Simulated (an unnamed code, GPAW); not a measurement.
# Optical response of a layer of BeI2 (model structure)

A sheet has no bulk dielectric constant, so the results for BeI2 (model structure) are given per area. The cell was made here by substitution or stacking, whether or not such a phase is known. The cell is first relaxed with the unnamed code.

Main program and level: GPAW 26.7.0; DFT, PBE, plane-wave PAW (GPAW data sets), scalar-relativistic, RPA, optical limit.

Most raw output is cut from this account.

### Step 1. Starting point

The cell holds 3 atoms: 2 I and 1 Be. Its edges and angles: a = 3.740 Å, b = 3.740 Å, c = 30.015 Å, α = 90.0°, β = 90.0°, γ = 120.0°. All Mg replaced by Be in a single layer of MgI2. Vacuum lies along c. The height across the vacuum is the one that the program set for its solve, not the one typed.

### Step 2. Relaxation

The structure was built or cut out here, so it is relaxed before any spectrum is computed.

This step: DFT, PBE, plane-wave PAW, default files, scalar-relativistic, relaxation (unnamed code).

File input.yaml:

```yaml
crystal:
  lattice:
    - [3.73983294, 0.0, 0.0]
    - [-1.86991647, 3.23879033, 0.0]
    - [0.0, 0.0, 19.44]
  atoms:
    - { symbol: I, position: [0.0, 0.0, 0.57992526] }
    - { symbol: I, position: [0.66666667, 0.33333333, 0.42007474] }
    - { symbol: Be, position: [0.33333333, 0.66666667, 0.5] }
  periodic: [true, true, false]
kpoints:
  mp_grid: { grid: [7, 7, 1] }
scf:
  occupations: { method: fermi_dirac, width: 0.05 }
hamiltonian:
  xc: pbe
output:
  forces: true
  stress: true
relax:
  f_tol: 0.02
  max_steps: 50
  cell: {}
```

Started as:

```console
dft run input.yaml --threads 1 --pin off --max-ram 4096MiB --backend cpu --events-out ev --progress --plain --runs-dir out
```

Elapsed: 21 s, on 1 thread of Arm Neoverse V2, shared host; peak memory 0.51 GiB.

With the open boundary the program solves in a cell lengthened to 30.0 Å along the normal; volumes below are of that cell.

The steps of the relaxation:

| step | energy less that of the first step (eV) | largest force component (eV/Å) | volume (Å³) |
| --- | --- | --- | --- |
| 1 | 0.0000 | 0.1827 | 363.56 |
| 2 | 0.1533 | 1.4025 | 386.58 |
| 3 | -0.0372 | 0.1396 | 374.43 |
| 4 | -0.0486 | 0.0394 | 381.11 |
| 5 | -0.0503 | 0.0013 | 385.05 |
| 6* | -0.0508 | 0.0013 | 385.05 |

Relaxation steps marked * repeat the geometry before them on a plane-wave basis chosen anew for their cell, so energy and pressure can jump there. Relaxation step 2 was tried and not accepted.

The run keeps the 12 symmetry operations that it works with, so distortions that break them were not tested.

| cell as run | before | after | change |
| --- | --- | --- | --- |
| a (Å) | 3.740 | 3.849 | +2.9 % |
| b (Å) | 3.740 | 3.849 | +2.9 % |

The atoms that moved most (Å, along periodic axes as changes of fractional coordinates times the final cell, across vacuum about the mean position):

| atom | dx | dy | dz | length |
| --- | --- | --- | --- | --- |
| I1 | 0.000 | 0.000 | -0.041 | 0.041 |
| I2 | 0.000 | 0.000 | 0.041 | 0.041 |

Final coordinates:

```
I Be
1.0
     3.84881    0.00000    0.00000
    -1.92441    3.33317    0.00000
     0.00000    0.00000   30.01499
I Be
2 1
Direct
  0.00000 0.00000 0.37425
  0.66667 0.33333 0.27343
  0.33333 0.66667 0.32384
```

The relaxation ends with a largest force component of 0.0013 eV/Å.

### Step 3. Ground state

The self-consistent density comes first; it also tells whether there is a gap, which decides the occupations and the need for a Drude term.

This step: DFT, PBE, plane-wave PAW (GPAW data sets), scalar-relativistic, ground state (GPAW 26.7.0).

The cell differs from the one that the last finished run ended in (c 30.015 → 19.440 Å).

File gs.py:

```python
from ase import Atoms
from ase.dft.bandgap import bandgap
from gpaw import GPAW, PW, FermiDirac

atoms = Atoms(['I', 'I', 'Be'],
              cell=[[3.84881016, 0.00000000, 0.00000000],
                    [-1.92440508, 3.33316738, 0.00000000],
                    [0.00000000, 0.00000000, 19.44000000]],
              scaled_positions=[[0.00000000, 0.00000000, 0.57783701],
                                [0.66666667, 0.33333333, 0.42216299],
                                [0.33333333, 0.66666667, 0.50000000]],
              pbc=[True, True, False])
atoms.calc = GPAW(mode=PW(450), xc='PBE', kpts={'size': (7, 7, 1), 'gamma': True},
                  occupations=FermiDirac(0.05), maxiter=150, txt='gs.txt')
print('energy (eV)', atoms.get_potential_energy())
print('Fermi level (eV)', atoms.calc.get_fermi_level())
print('valence electrons', atoms.calc.get_number_of_electrons())
print('gap (eV)', bandgap(atoms.calc, output=None)[0])
print('direct gap (eV)', bandgap(atoms.calc, direct=True, output=None)[0])
atoms.calc.write('gs.gpw')
```

Started as:

```console
OMP_NUM_THREADS=1 python gs.py
```

Read-outs, printed or worked out from the files:

| Item | Value |
| --- | --- |
| energy | -7.587 eV |
| Fermi energy | -1.133 eV |
| gap on the k-mesh | 2.610 eV |
| direct gap on the mesh | 3.047 eV |
| electrons | 16 |

There is a gap, 2.61 eV on this mesh (points off the mesh can give less), so no carriers' term is needed.

### Step 4. Bands for the response

At the fixed density, many empty bands are solved on the mesh of the response, since the spectrum sums over them.

This step: DFT, PBE, plane-wave PAW (GPAW data sets), scalar-relativistic, bands at fixed density (GPAW 26.7.0).

File nscf.py:

```python
from ase.dft.bandgap import bandgap
from gpaw import GPAW, FermiDirac

calc = GPAW('gs.gpw').fixed_density(kpts={'size': (16, 16, 1), 'gamma': True}, nbands=27, convergence={'bands': 21},
                                    occupations=FermiDirac(0.001), txt='nscf.txt')
print('gap (eV)', bandgap(calc, output=None)[0])
print('direct gap (eV)', bandgap(calc, direct=True, output=None)[0])
calc.write('full.gpw', mode='all')
```

Started as:

```console
OMP_NUM_THREADS=1 python nscf.py
```

Read-outs, printed or worked out from the files:

```
gap on the k-mesh      : 2.527 eV
direct gap on the mesh : 3.002 eV
```

### Step 5. Dielectric function, RPA

Transitions between filled and empty bands, summed over the zone, give the optical response, so mesh, band count and broadening shape it.

The induced potential is part of this response.

This step: DFT, PBE, plane-wave PAW (GPAW data sets), scalar-relativistic, RPA, optical limit (GPAW 26.7.0).

File df.py:

```python
from gpaw.response.df import DielectricFunction

df = DielectricFunction('full.gpw', frequencies={'type': 'nonlinear', 'domega0': 0.03, 'omega2': 8},
                        ecut=80,
                        eta=0.1,
                        nbands=21,
                        truncation='2D',
                        txt='df.txt')
for direction in ['x', 'z']:
    df.get_polarizability(xc='RPA', direction=direction, filename=f'df_{direction}.csv')
```

Started as:

```console
OMP_NUM_THREADS=1 python df.py
```

Read-outs, printed or worked out from the files:

```
static polarisability along x : 2.368 Å
strongest absorbance peak     : 4.941 eV
peak absorbance               : 18.35 %
```

The absorbance of the free sheet, E ∥ x has structure finer than the step of the table below, so its rows give means over 0.2 eV, whole bins alone (the curve runs from 0 to 5.42 eV). Peaks (eV: height): 4.93: 18.3.

Values under the direct gap are tails of Lorentzian lines. Absorbance of the free sheet, E ∥ x against photon energy; means over each step:

| photon energy (eV) | absorbance of the free sheet, E ∥ x (%) |
| --- | --- |
| 0.4 | 0.00152 |
| 0.6 | 0.00343 |
| 0.8 | 0.00621 |
| 1.0 | 0.00998 |
| 1.2 | 0.0149 |
| 1.4 | 0.0212 |
| 1.6 | 0.0292 |
| 1.8 | 0.0396 |
| 2.0 | 0.0529 |
| 2.2 | 0.0705 |
| 2.4 | 0.0946 |
| 2.6 | 0.130 |
| 2.8 | 0.194 |
| 3.0 | 0.369 |
| 3.2 | 0.723 |
| 3.4 | 1.15 |
| 3.6 | 1.68 |
| 3.8 | 2.26 |
| 4.0 | 2.81 |
| 4.2 | 4.64 |
| 4.4 | 6.72 |
| 4.6 | 9.76 |
| 4.8 | 14.1 |
| 5.0 | 16.7 |
| 5.2 | 15.3 |

The Im polarisability per area has structure finer than the step of the table below, so its rows give means over 0.2 eV, whole bins alone (the curve runs from 0 to 5.42 eV). Peaks (eV: height): E ∥ x 4.93: 7.26.

Values under the direct gap are tails of Lorentzian lines. The Im polarisability per area by photon energy; means over each step:

| photon energy (eV) | E ∥ x (Å) | E ∥ z (Å) |
| --- | --- | --- |
| 0.2 | 0.00289 | 7.3e-5 |
| 0.4 | 0.00583 | 1.5e-4 |
| 0.6 | 0.00889 | 2.2e-4 |
| 0.8 | 0.0121 | 2.9e-4 |
| 1.0 | 0.0156 | 3.7e-4 |
| 1.2 | 0.0194 | 4.5e-4 |
| 1.4 | 0.0237 | 5.3e-4 |
| 1.6 | 0.0287 | 6.1e-4 |
| 1.8 | 0.0345 | 7.0e-4 |
| 2.0 | 0.0415 | 7.9e-4 |
| 2.2 | 0.0503 | 8.8e-4 |
| 2.4 | 0.0619 | 9.8e-4 |
| 2.6 | 0.0787 | 0.00109 |
| 2.8 | 0.109 | 0.00121 |
| 3.0 | 0.193 | 0.00134 |
| 3.2 | 0.357 | 0.00150 |
| 3.4 | 0.539 | 0.00168 |
| 3.6 | 0.749 | 0.00189 |
| 3.8 | 0.956 | 0.00223 |
| 4.0 | 1.14 | 0.00264 |
| 4.2 | 1.83 | 0.00311 |
| 4.4 | 2.59 | 0.00367 |
| 4.6 | 3.73 | 0.00483 |
| 4.8 | 5.45 | 0.00649 |
| 5.0 | 6.37 | 0.00901 |
| 5.2 | 5.51 | 0.0155 |

Table of Re polarisability per area by photon energy:

| photon energy (eV) | E ∥ x (Å) | E ∥ z (Å) |
| --- | --- | --- |
| 0.00 | 2.37 | 0.390 |
| 0.25 | 2.37 | 0.390 |
| 0.50 | 2.39 | 0.390 |
| 0.75 | 2.41 | 0.391 |
| 1.00 | 2.44 | 0.391 |
| 1.25 | 2.49 | 0.392 |
| 1.50 | 2.55 | 0.394 |
| 1.75 | 2.62 | 0.395 |
| 2.00 | 2.71 | 0.397 |
| 2.25 | 2.83 | 0.399 |
| 2.50 | 2.98 | 0.402 |
| 2.75 | 3.18 | 0.404 |
| 3.00 | 3.47 | 0.408 |
| 3.25 | 3.75 | 0.411 |
| 3.50 | 4.01 | 0.415 |
| 3.75 | 4.28 | 0.420 |
| 4.00 | 4.68 | 0.425 |
| 4.25 | 5.29 | 0.431 |
| 4.50 | 5.74 | 0.438 |
| 4.75 | 5.69 | 0.446 |
| 5.00 | 2.31 | 0.456 |
| 5.25 | 2.07 | 0.463 |

### Step 6. Results

| Quantity | Value |
| --- | --- |
| static polarisability along x | 2.37 Å |
| strongest absorbance peak | 4.94 eV |
| peak absorbance | 18.3 % |

What this shows: At this level (PBE, RPA) the BeI2 sheet has a static in-plane polarisability of 2.37 Å and absorbs 0.1 % of green light at normal incidence. In the base run the highest peak of the absorbance is 18.3 % of normally incident light, at 4.94 eV (E ∥ x, up to 5 eV). On the mesh the gap is 2.53 eV and the least direct gap 3.00 eV, so on this mesh the band edges lie at different points. Excitons and phonon-assisted transitions are missing; PBE gaps are as a rule too small, which pulls the onset down and the polarisability up. Spin-orbit coupling is left out although heavy atoms are present. The sum runs over mesh points, so small or evenly spaced maxima can still be ripples of the mesh. The curves end at 5 eV, about where the summed bands run out. GPAW gives the polarisability directly, with the Coulomb interaction cut off across the sheet. The mesh misses the corner K of the hexagonal zone, so gaps read from it can be too wide where band edges lie there.

[Machine, clock and banner lines and Python warnings are left out of the logs.]

[Logs are printed without paths, hosts, clocks, repeated set-up lines and the standing remarks that a program may print on its own settings, such as how far it seeks lower states.]

[Hosts, paths, dates, database ids (printed as entryN), source tags and the programs' standing remarks are cut or masked in the printed files.]
